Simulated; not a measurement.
Records of electronic-structure calculations.

### CsSn2Br5 (I4/mcm): spin-orbit coupling beyond the local functionals

Symmetry: I4/mcm, No. 140, tetragonal system. Conventional cell: a = 8.483 Å, b = 8.483 Å, c = 15.280 Å, α = 90.00°, β = 90.00°, γ = 90.00°. Cs has 10 Br at 3.69 to 3.82 Å nearest. Nearest to Sn lie 4 Br at 2.74 to 3.11 Å. Nearest to Br lie 4 Sn at 3.11 Å and 2 Cs at 3.82 Å. Br has 3 Sn at 2.74 to 3.50 Å and 2 Cs at 3.69 Å nearest. Farther neighbours and most contacts between anions are not listed.

```yaml
method: DFT, HSE06 with spin-orbit coupling, plane waves, PAW (and 1 further level or step)
program: unnamed code
settings_of_one_run: cutoff 420 eV, 2×2×2 k-mesh, default PAW, PAW set soft 2
cost: 2 runs, 5.6 min in all on 1 × NVIDIA H100 80GB HBM3 (shared by 6 runs) with 3 threads of AMD EPYC 7R13 (Zen 3), shared host (the runs of this entry)
notes: The cell and positions come from the Crystallography Open Database and are kept as given unless a step says otherwise. The lattice is static and excitons are left out.
hse06: 3.11 eV
hse06_soc: 3.04 eV
```

Spin-orbit coupling changes the gap by −0.07 eV and the least direct gap by −0.11 eV. Against experiment, by HSE06+SOC: the gap of 3.04 eV lies −0.16 eV from the measured 3.2 eV (optical, 2020). An exciton line or allowed optical edge lies below the quasiparticle gap by the binding energy; a forbidden edge can push the onset above it.

[Paths, hosts, dates, memory and timing lines, banners, echoed tables and standing remarks are left out of the program output.]

[Logs are printed without paths, hosts, clocks, repeated set-up lines and the standing remarks that a program may print on its own settings, such as how far it seeks lower states.]

[Runs of the session that timed out or met a known fault of the program may be left out.]

[Cells called generated may have been cut or substituted from an entry of the Crystallography Open Database or the Materials Project.]

[Hosts, paths, dates, database ids (printed as entryN), source tags and the programs' standing remarks are cut or masked in the printed files.]
